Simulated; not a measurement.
# Quasiparticle gap of SnF4 (I4/mmm), part 2 of 2

Aim: the quasiparticle gap of SnF4 (I4/mmm), starting from PBE.

PBE, then G0W0 on it, plane waves, PAW. Known limits of the many-body steps: finite bands, screening cutoff and k mesh; no spin-orbit coupling in G0W0.

So far. Step 2 (The PBE band structure): Over mesh and path the gap is 3.561 eV, from k = (0.000, 0.000, 0.500) to k = Γ. The least direct gap found is 3.799 eV, at k = Γ. The pressure in this cell is 8 GPa; the cell is kept.

In doubt: masses and optical values from hybrid runs of this build are listed as unsure (in some of the runs), which bears on the screening that GW takes from such a start.

**3. G0W0 on the 6×6×6 mesh**

G0W0 replaces the xc potential by a self-energy built once from the orbitals of the start. Levels are corrected in the window of bands that the input names, at points of the mesh.

This step: G0W0 on PBE, plane waves, PAW.

Contents of input.yaml:

```yaml
crystal:
  lattice:
    - [-2.025, 2.025, 3.965]
    - [2.025, -2.025, 3.965]
    - [2.025, 2.025, -3.965]
  atoms:
    - { symbol: Sn, position: [0.0, 0.0, 0.0] }
    - { symbol: F, position: [0.237, 0.237, 0.0] }
    - { symbol: F, position: [0.763, 0.763, 0.0] }
    - { symbol: F, position: [0.5, 0.0, 0.5] }
    - { symbol: F, position: [0.0, 0.5, 0.5] }
kpoints:
  mp_grid: { grid: [6, 6, 6] }
hamiltonian:
  xc: pbe
scf:
  occupations: { method: fixed }
gw:
  n_empty_bands: 417
  ecut_chi: 200.0
  qp_bands: [v2, c2]
  qp_kpoints: band_edges
  screening: { model: contour_deformation }
```

Command:

```console
$ dft run input.yaml --threads 3 --pin off --max-ram 64512MiB --backend cuda --events-out ev --progress --plain --runs-dir out --devices 1 --max-vram 24GiB  # rebuilt from the run's record
```

Numbers of over 12 decimals in the logs are rounded to 6 here.

What it wrote:

```text
GPUs: using 1 of 1 available (devices: 1).
[...]
GPU FFT provider: cuFFT
GPU libraries: cuBLAS 13.8.2, cuFFT 12.4.0, cuSOLVER 12.3.4
Crystal: 5 atoms, lattice volume = 65.036 Å³
Basis set: ecut = 420 eV, 1273 PW (Γ)
Bands: 26, of which v1, the nominal top of the filled ones, is band 21 counted from 1 (20 counted from 0)
Symmetry: 16 space group operations
[...]
k-points: 30 of 216
[...]
GPU buffer pool allocated for 46656 grid points (all kernels)
[...]
SCF iter   1: F=—  HF=-9258.210992 eV  |F-HF|=—  |Δ(HF+E_count)|=         —  Δρ=2.20e-3  dr2=2.94e-3  ethr=1.77e-3  ⟨swp⟩=4.1  Hψ=3355  notcnv=0  defer=85
[...]
SCF iter   6: F=-9258.211976 eV  HF=-9258.211976 eV  |F-HF|=4.33e-8  |Δ(HF+E_count)|=   3.21e-7  Δρ=1.26e-5  dr2=6.23e-8  ethr=2.38e-10  ⟨swp⟩=8.1  Hψ=3040  notcnv=0
SCF 1 converged in 6 iterations: F = -9258.211976 eV  dr2 = 6.23e-8
[...]
NSCF: frozen V_eff on 30 k-points, pencils in batches of 32, up to order 104
the band table was solved once the SCF had ended and its energy, with any forces and stress, was formed, with the checks that follow a solve (3847 applications of the Hamiltonian). They found nothing against the state; the energy, forces and stress were not computed again (output.eigenvalues in the input reference)
[...]
NSCF: frozen V_eff on 30 k-points
G₀W₀ screening: q 1/30
[... further progress lines ...]
[...]
SCF converged after 6 iterations
Free energy (F): -9258.211976 eV
[...]
Internal energy: -9258.211976 eV  (E = F + TS)
E sigma→0 (E₀):  -9258.211976 eV
Fermi energy:    2.705438 eV
[...]
--- Band table (eV; the first three rows and the last of 30) ---
  k-point 0: bands = [... 17 lower, 1.5008, 1.5008, 2.4671, 2.4671, 6.2662, 14.5110, 15.5800, 15.5800, ... 1 higher]
  k-point 1: bands = [... 17 lower, 1.7256, 1.7802, 2.0218, 2.4741, 7.0927, 14.5579, 14.5687, 15.7506, ... 1 higher]
  k-point 2: bands = [... 17 lower, 1.5176, 1.9900, 2.3789, 2.4629, 8.9903, 12.6412, 13.6307, 14.7106, ... 1 higher]
  k-point 29: bands = [... 17 lower, 1.6687, 1.6687, 2.5484, 2.5484, 7.4451, 13.2867, 15.4131, 16.0792, ... 1 higher]
--- G₀W₀: contour deformation, 6 samples at zero and on the imaginary axis and 4 off it, 216 q-points, 417 empty bands' worth ---
  eigenvalues of the whole cell's RPA ε∞ on this k-mesh (on a slab, of 1 + 4πα/V) = 2.3620, 2.3624, 2.3624; static W/v taken at q = 0 is 0.423320
  bands read: the sum over 438 bands ends inside a degenerate multiplet in 2 slots, whose members it reads at an even weight; the widest, k=0: bands 438 to 439 (counted from 1) at 1/2 each
  gw.qp_kpoints: band_edges: 30 of 30 stored k-points solved, in 1 pass; an edge of the gap read off the rows below is read off those points alone
  `?` marks the rows in doubt; gw_qp.tsv's column doubts and the gw_qp event give each row's grounds
    ik  band        ε_KS         Σx   Σc(E_QP)       V_xc       Z   E_QP_lin       E_QP  E_QP is
     0    20      2.4671   -32.1222     6.0296   -24.0309  0.7591     0.3223     0.4054  root
     0    21      2.4671   -32.1222     6.0296   -24.0309  0.7591     0.3223     0.4054  root
     0    22      6.2662   -14.8773    -3.0322   -19.1934  0.8441     7.5588     7.5501  root
     0    23     14.5110    -6.2905    -3.8347   -11.2217  0.8669    15.6160    15.6075  root
     1    20      2.0218   -31.0834     5.9434   -23.0484  0.7572    -0.1664    -0.0697  root
     1    21      2.4741   -32.1442     6.0340   -24.0468  0.7591     0.3272     0.4107  root
     1    22      7.0927   -15.1625    -3.2054   -19.7718  0.8404     8.5090     8.4966  root
     1    23     14.5579    -9.8347    -4.2464   -15.6424  0.8368    16.1299    16.1191  root
     2    20      2.3789   -31.9857     6.0846   -23.7925  0.7581     0.1781     0.2702  root
     2    21      2.4629   -32.1135     6.0407   -24.0018  0.7586     0.3066     0.3919  root
     2    22      8.9903   -15.0035    -3.7885   -20.4549  0.8311    10.6811    10.6531  root
     2    23     12.6412    -9.7355    -4.2952   -15.4835  0.8431    14.1108    14.0940  root
     3    20      2.4229   -31.9559     6.0450   -23.8284  0.7579     0.2521     0.3404  root
     3    21      2.7054   -32.5873     6.0809   -24.4346  0.7603     0.5522     0.6336  root
     3    22     10.6983   -16.1653    -4.4609   -22.5951  0.8051    12.7346    12.6672  root
     3    23     11.6457    -9.0048    -4.1987   -14.5338  0.8549    12.9934    12.9761  root
     4    20      2.3222   -31.7450     5.9811   -23.6912  0.7590     0.1625     0.2495  root
     4    21      2.4084   -32.0393     6.0360   -23.9326  0.7588     0.2524     0.3377  root
     4    22      6.7833   -15.2803    -3.1131   -19.7574  0.8409     8.1582     8.1472  root
     4    23     14.3434    -8.7694    -4.0627   -14.2377  0.8475    15.7597    15.7490  root
     5    20      2.1197   -31.7036     6.0928   -23.4778  0.7578    -0.1123    -0.0133  root
     5    21      2.4094   -32.0460     6.0454   -23.9237  0.7586     0.2462     0.3326  root
     5    22      8.1688   -15.3083    -3.5292   -20.4108  0.8348     9.7622     9.7420  root
     5    23     13.2172   -10.9271    -4.3053   -16.8169  0.8306    14.8157    14.8017  root
     6    20      2.4157   -32.0476     6.0447   -23.9211  0.7585     0.2467     0.3339  root
     6    21      2.6018   -32.4027     6.0785   -24.2414  0.7598     0.4347     0.5190  root
     6    22      9.8620   -15.3090    -4.1375   -21.2563  0.8214    11.7172    11.6718  root
     6    23     11.9988    -9.8599    -4.1441   -15.4022  0.8473    13.4137    13.3970  root
     7    20      2.1878   -31.7193     6.0163   -23.5951  0.7600    -0.0120     0.0799  root
     7    21      2.2518   -31.8341     6.0596   -23.6781  0.7577     0.0636     0.1555  root
     7    22      8.0067   -15.6821    -3.4802   -20.7403  0.8338     9.6043     9.5846  root
     7    23     13.2180   -11.0720    -4.1495   -16.7936  0.8314    14.8032    14.7901  root
     8    20      2.2581   -31.8432     6.0790   -23.6552  0.7573     0.0548     0.1490  root
     8    21      2.3871   -32.0915     6.0719   -23.9183  0.7596     0.1971     0.2858  root
     8    22      9.1370   -15.9079    -3.8996   -21.5785  0.8247    10.9424    10.9080  root
     8    23     12.2177   -10.6160    -3.9986   -16.0564  0.8416    13.6724    13.6595  root
     9    20      2.3247   -31.9826     6.0515   -23.8361  0.7586     0.1400     0.2297  root
     9    21      2.6287   -32.4527     6.0756   -24.3005  0.7598     0.4690     0.5522  root
     9    22      9.2460   -15.0311    -3.9868   -20.7532  0.8284    11.0140    10.9812  root
     9    23     13.0177   -10.6526    -4.2847   -16.4764  0.8359    14.5717    14.5568  root
[...]
11    20      2.0820   -31.6740     6.1083   -23.4295  0.7563    -0.1565    -0.0542  root ?
[...]
20    20      2.0524   -31.5971     6.0929   -23.3782  0.7562    -0.1743    -0.0735  root ?
[...]
27    20      2.2739   -31.8591     6.0998   -23.6400  0.7568     0.0579     0.1546  root
    27    21      2.4803   -32.3444     6.0655   -24.1855  0.7614     0.3023     0.3868  root
    27    22      8.4739   -16.1901    -3.7429   -21.6516  0.8282    10.2191    10.1924  root
    27    23     13.1741   -10.7514    -4.0641   -16.3280  0.8372    14.7012    14.6866  root
    28    20      2.3743   -32.1142     6.0720   -23.9376  0.7596     0.1802     0.2697  root
    28    21      2.5875   -32.3912     6.0819   -24.2246  0.7593     0.4174     0.5028  root
    28    22      7.9736   -16.2500    -3.5778   -21.4709  0.8311     9.6377     9.6166  root
    28    23     13.5423    -9.0779    -3.8481   -14.3332  0.8496    14.9632    14.9495  root
    29    20      2.5484   -32.3274     6.0822   -24.1561  0.7589     0.3724     0.4592  root
    29    21      2.5484   -32.3274     6.0822   -24.1561  0.7589     0.3724     0.4592  root
    29    22      7.4451   -16.8376    -3.3318   -21.7355  0.8314     9.0279     9.0112  root
    29    23     13.2867    -9.1544    -3.7042   -14.2317  0.8485    14.6646    14.6597  root
```

It took 59 s on 1 × NVIDIA H100 80GB HBM3 (shared by 3 runs) with 3 threads of AMD EPYC 7R13 (Zen 3), shared host; peak memory 2.6 GiB; 1.7 min of CPU time.

Numbers from this step:

| Quantity | Value |
| --- | --- |
| bands summed | 438 |
| RPA ε∞ on this mesh (eigenvalues) | 2.362, 2.362, 2.362 |
| plane waves in the screening matrix | 429 |
| q-points in the mesh | 216 |
| G0W0 gap over the corrected points | 6.916 eV |
| k of the valence top | 0, 0, -0.5 |
| k of the conduction bottom | 0, 0, 0 |
| starting gap on the mesh | 3.561 eV |
| Z at the valence top | 0.7603 |
| Z at the conduction bottom | 0.8441 |
| least direct G0W0 gap over the corrected points | 7.145 eV |

Over all 30 irreducible mesh points the G0W0 gap is 6.916 eV, from k = (0.000, 0.000, -0.500) to k = Γ. The PBE gap of this run on the mesh is 3.561 eV. The two states that bound the G0W0 gap lie that far apart at the start, so the correction of the gap is 6.916 − 3.561 = +3.355 eV. The start of this run differs from the step before in mesh (8×8×8 and 6×6×6). The program marks 2 of the 120 corrected levels as in doubt (energies apart), neither edge state among them.

Labels follow the order of the start: v1 is the top filled band, c1 the lowest empty one; levels that stay degenerate share a row, the window can cut a multiplet, doubted levels are not marked in this list, bands outside the window were not corrected, and the list may be a part of the corrected levels. The levels before and after the correction (eV, zero at the valence-band top of each column):

|  | conduction bottom | valence top |
| --- | --- | --- |
| Kohn-Sham | 3.56 | 0.00 |
| G0W0 | 6.92 | 0.00 |

|  | level | occupation | energy (eV) |
| --- | --- | --- | --- |
| Kohn-Sham | Γ v2-v1 | 2 | -0.238 |
| Kohn-Sham | Γ c1 | 0 | 3.561 |
| Kohn-Sham | Γ c2 | 0 | 11.806 |
| Kohn-Sham | (0 0 -0.5) v2 | 2 | -0.283 |
| Kohn-Sham | (0 0 -0.5) v1 | 2 | 0.000 |
| Kohn-Sham | (0 0 -0.5) c1 | 0 | 7.993 |
| Kohn-Sham | (0 0 -0.5) c2 | 0 | 8.940 |
| G0W0 | Γ v2-v1 | 2 | -0.228 |
| G0W0 | Γ c1 | 0 | 6.916 |
| G0W0 | Γ c2 | 0 | 14.974 |
| G0W0 | (0 0 -0.5) v2 | 2 | -0.293 |
| G0W0 | (0 0 -0.5) v1 | 2 | 0.000 |
| G0W0 | (0 0 -0.5) c1 | 0 | 12.034 |
| G0W0 | (0 0 -0.5) c2 | 0 | 12.342 |

The parts of the quasiparticle energy for the two states that bound the G0W0 gap, in eV on the run's own scale (QP = start + Σx + Σc − Vxc, with Σc at the quasiparticle energy):

| edge | k | band | start | Σx | Σc | Vxc | Z | QP |
| --- | --- | --- | --- | --- | --- | --- | --- | --- |
| valence top | (0.000, 0.000, -0.500) | 21 | 2.705 | −32.587 | 6.081 | −24.435 | 0.760 | 0.634 |
| conduction bottom | Γ | 22 | 6.266 | −14.877 | −3.032 | −19.193 | 0.844 | 7.550 |

**4. Spin-orbit coupling in PBE**

This run has two-component orbitals with spin-orbit coupling.

This step: DFT, PBE with spin-orbit coupling, plane waves, PAW.

input.yaml, the sections that differ from step 3:

```yaml
kpoints:
  mp_grid: { grid: [8, 8, 8] }
  band_path:
    path:
      - [0.0, 0.0, 0.0]
      - [0.0, 0.0, 0.5]
      - [0.25, 0.25, 0.25]
      - [0.0, 0.5, 0.0]
      - [0.5, 0.5, -0.5]
      - [0.3152084205, 0.6847915795, -0.3152084205]
      - [-0.3152084205, 0.3152084205, 0.3152084205]
      - [-0.1304168409, 0.1304168409, 0.5]
    npoints: 1
scf:
  occupations: { method: fixed }
  n_extra_bands: 10
magnetization:
  noncollinear: true
  spin_orbit: true
output:
  forces: true
  stress: true
  eigenvalues: true
# crystal, hamiltonian: as in step 3
# gw: removed
```

What it wrote:

```text
[...]
GPUs: using 1 of 1 available (devices: 1).
[...]
non-collinear run that drives no moment, with spin-orbit: no starting moment large enough to seed its density (crystal.atoms[].spin), no starting occupations that ask for one, no magnetisation constraint and no magnetic field, so the semilocal B_xc is pinned to zero
[...]
GPU FFT provider: cuFFT
GPU libraries: cuBLAS 13.8.2, cuFFT 12.4.0, cuSOLVER 12.3.4
Crystal: 5 atoms, lattice volume = 65.036 Å³
Basis set: ecut = 420 eV, 1273 PW (Γ), exchange–correlation on 72×72×72 points (8 copies of the dense FFT grid, shifted against one another)
Bands: 52, of which v1, the nominal top of the filled ones, is band 42 counted from 1 (41 counted from 0)
Symmetry: 16 space group operations + 16 with time reversal
[...]
k-points: 59 of 512
Projection manifold: j_resolved (fully-relativistic pseudo-atomic orbitals)
[...]
GPU buffer pool allocated for 46656 grid points (all kernels)
[...]
SCF iter   1: F=—  HF=-9261.764960 eV  |F-HF|=—  |Δ(HF+E_count)|=         —  Δρ=9.06e-2  dr2=3.26e0  dr2_m=0.00e0 (ungated)  ethr=3.10e-3  |M|=0.00e0 ∫|m|=0.00e0 μB  |m|>n=0.0e0 m-floor=0.0e0 τ_xc=0.0e0  β_m=0.30  ⟨swp⟩=4.7  Hψ=6809  notcnv=0  defer=332
[...]
SCF iter   8: F=-9260.347493 eV  HF=-9260.347493 eV  |F-HF|=1.92e-8  |Δ(HF+E_count)|=   2.08e-6  Δρ=1.09e-5  dr2=2.81e-8  dr2_m=0.00e0 (ungated)  ethr=2.38e-10  |M|=0.00e0 ∫|m|=0.00e0 μB  |m|>n=0.0e0 m-floor=0.0e0 τ_xc=0.0e0  ⟨swp⟩=14.9  Hψ=9670  notcnv=0
SCF 1 converged in 8 iterations: F = -9260.347493 eV  dr2 = 2.81e-8
[...]
SCF converged after 8 iterations
Magnetization: |M| = 0.0000 μB,  M = (+0.0000, +0.0000, +0.0000) μB
Absolute magnetization: 0.0000 μB (∫|m|)
  site 0: m = (+0.0000, +0.0000, +0.0000) μB, |m| = 0.0000 μB  (R = 0.78 Å)
  site 1: m = (+0.0000, +0.0000, +0.0000) μB, |m| = 0.0000 μB  (R = 0.78 Å)
  site 2: m = (+0.0000, +0.0000, +0.0000) μB, |m| = 0.0000 μB  (R = 0.78 Å)
  site 3: m = (+0.0000, +0.0000, +0.0000) μB, |m| = 0.0000 μB  (R = 0.84 Å)
  site 4: m = (+0.0000, +0.0000, +0.0000) μB, |m| = 0.0000 μB  (R = 0.84 Å)
Free energy (F): -9260.347493 eV
[...]
Internal energy: -9260.347493 eV  (E = F + TS)
E sigma→0 (E₀):  -9260.347493 eV
Fermi energy:    2.703999 eV
[...]
--- Forces (eV/Å), atoms counted from 1 ---
  atom   1  Sn     0.00000000     0.00000000    -0.00000000
  atom   2  F      0.00000000     0.00000000     0.64327497
  atom   3  F      0.00000000    -0.00000000    -0.64327497
  atom   4  F     -0.00000000     0.00000000     0.00000000
  atom   5  F      0.00000000     0.00000000     0.00000000
  max |Σ_I F_I| component: 1.11e-16 eV/Å
--- Stress (GPa, compression-positive) ---
        8.345061       0.000000       0.000000
        0.000000       8.345061      -0.000000
        0.000000       0.000000       8.616885
  P = ⅓ Tr σ = 8.4357 GPa (84.357 kbar)
--- Band table (eV; the first three rows and the last of 59) ---
  k-point 0: bands = [... 38 lower, 2.4432, 2.4432, 2.4869, 2.4869, 6.2689, 6.2689, 14.5118, 14.5118, ... 6 higher]
  k-point 1: bands = [... 38 lower, 2.1916, 2.1916, 2.4713, 2.4713, 6.7525, 6.7525, 14.5630, 14.5630, ... 6 higher]
  k-point 2: bands = [... 38 lower, 2.0717, 2.0717, 2.4728, 2.4728, 7.9607, 7.9607, 13.5105, 13.5105, ... 6 higher]
  k-point 58: bands = [... 38 lower, 2.5229, 2.5229, 2.5700, 2.5700, 7.4487, 7.4487, 13.2707, 13.2707, ... 6 higher]
```

Wall time 5.7 s (1 × NVIDIA H100 80GB HBM3 (shared by 3 runs) with 3 threads); peak memory 0.99 GiB; 9.3 s of CPU time.

Numbers from this step:

```yaml
pressure: 8.436 GPa
gap: 3.565 eV
valence_top_at: X
conduction_bottom_at: Γ
least_direct_gap: 3.782 eV
```

Over mesh and listed points the gap is 3.565 eV, from k = (0.000, 0.000, 0.500) to k = Γ. The least direct gap found is 3.782 eV, at k = Γ. The pressure in this cell is 8 GPa; the cell is kept. PBE+SOC against PBE: 3.565 − 3.561 = +0.004 eV, with the same mesh, set of files (read in its fully relativistic form for the spin-orbit run) and cutoff, and both edges at the same k points. The spin-orbit run sees mesh and listed points alone, so its gap is an upper bound: the coupling can move an edge off these points, and the change over the zone, its sign included where it is small, is not known.

**5. The runs together**

Each gap is the least one over the points named; times are wall times on shared hosts, not benchmarks. A G0W0 time includes the run's own self-consistent start. Runs with listed points see these and the mesh alone, so an edge that moves elsewhere is missed. Rows marked * are further runs, not shown as steps, whose inputs differ from the G0W0 step on the same start in the columns given; solver thresholds can differ too. Symmetry makes (0.000, 0.000, 0.500) and (0.000, 0.000, -0.500) one point.

| level | mesh | files, cutoff | bands summed, screening | points | gap (eV) | valence top | conduction bottom | least direct gap (eV) | time |
| --- | --- | --- | --- | --- | --- | --- | --- | --- | --- |
| PBE | 8×8×8 | soft_2 PAW, 420 eV | - | mesh and path | 3.561 | (0.000, 0.000, 0.500) | Γ | 3.799 | 11 s |
| PBE+SOC | 8×8×8 | soft_2 PAW, 420 eV | - | mesh and listed points | 3.565 | (0.000, 0.000, 0.500) | Γ | 3.782 | 5.7 s |
| G0W0@PBE* | 6×6×6 | soft_2 PAW, 420 eV | 168, 100 eV | all 30 irreducible mesh points | 6.907 | (0.000, 0.000, -0.500) | Γ | 7.138 | 24 s |
| G0W0@PBE | 6×6×6 | soft_2 PAW, 420 eV | 438, 200 eV | all 30 irreducible mesh points | 6.916 | (0.000, 0.000, -0.500) | Γ | 7.145 | 59 s |
| G0W0@PBE* | 6×6×6 | soft_2 PAW, 420 eV | 438, 200 eV, plasmon pole | all 30 irreducible mesh points | 7.069 | (0.000, 0.000, -0.500) | Γ | 7.314 | 2.7 min |

**6. What came out**

```json
{"PBE gap over mesh and path": "3.561 eV, from k = (0.000, 0.000, 0.500) to k = Γ", "G0W0@PBE gap over all 30 irreducible mesh points": "6.916 eV, from k = (0.000, 0.000, -0.500) to k = Γ", "PBE+SOC gap over mesh and listed points": "3.565 eV", "GW settings": "6×6×6 mesh, 417 empty bands, screening to 200 eV", "known limits": "finite bands, screening cutoff and k mesh; no spin-orbit coupling in G0W0"}
```

Over all 30 irreducible mesh points the G0W0 gap is 6.916 eV, from k = (0.000, 0.000, -0.500) to k = Γ. The PBE gap of this run on the mesh is 3.561 eV. The two states that bound the G0W0 gap lie that far apart at the start, so the correction of the gap is 6.916 − 3.561 = +3.355 eV. The valence state moves by 0.634 − 2.705 = −2.071 eV and the conduction state by 7.550 − 6.266 = +1.284 eV, on the run's own scale; with 168 bands the edge states move by −1.845 and +1.501 eV, so the split between the edges depends on the bands and cutoff. Both edges that PBE shows over mesh and path lie at k points where levels were corrected. Levels at other points were not corrected, so a lower G0W0 gap elsewhere in the zone is not ruled out. From 168 bands and 100 eV to 438 bands and 200 eV the gap moves by 6.916 − 6.907 = +0.009 eV; bands and screening cutoff rise together, so their parts are not told apart. Two runs can't test a law of convergence, so the limit is not known. With the plasmon pole model in place of the contour deformation model and all else as in the G0W0@PBE row with 438 bands, the gap differs by 7.069 − 6.916 = +0.153 eV. G0W0 on other starts in this series, not shown as steps and not all at these settings: 8.083 eV on HSE06 (6×6×6, soft_2 PAW, 438 bands, 200 eV) and 8.321 eV on PBE0 (6×6×6, soft_2 PAW, 438 bands, 200 eV). PBE+SOC against PBE: 3.565 − 3.561 = +0.004 eV, with the same mesh, set of files (read in its fully relativistic form for the spin-orbit run) and cutoff, and both edges at the same k points. The spin-orbit run sees mesh and listed points alone, so its gap is an upper bound: the coupling can move an edge off these points, and the change over the zone, its sign included where it is small, is not known. What spin-orbit coupling does to the G0W0 levels was not computed, so no sum with the G0W0 gap is formed. For the G0W0 step: the program marks 2 of the 120 corrected levels as in doubt (energies apart), neither edge state among them. The G0W0 runs are scalar-relativistic. No pair of G0W0 runs that differ in the mesh alone is shown (6×6×6 is a supercell whose nearest images lie 24 Å apart), so the error from the mesh is not known here. G0W0 is shown with one set of atomic data (soft_2 PAW), so the error from the files is not known here.

[Paths, hosts, dates, memory and timing lines, banners, echoed tables and standing remarks are left out of the program output.]

[Logs are printed without paths, hosts, clocks, repeated set-up lines and the standing remarks that a program may print on its own settings, such as how far it seeks lower states.]

[Runs of the session that timed out or met a known fault of the program may be left out.]

[Cells called generated may have been cut or substituted from an entry of the Crystallography Open Database or the Materials Project.]

[Hosts, paths, dates, database ids (printed as entryN), source tags and the programs' standing remarks are cut or masked in the printed files.]

[Where an RPA ε∞ is given, it is that of the G0W0 mesh and is not shown converged in it. Names of k-points follow the symmetry that the program found, which can be lower than the space group named. Band edges on a path are those of the sampled points; other points can move an edge, and change direct to indirect where valleys lie close.]

[Hybrid gaps are those of their k-mesh and are not shown converged in it.]
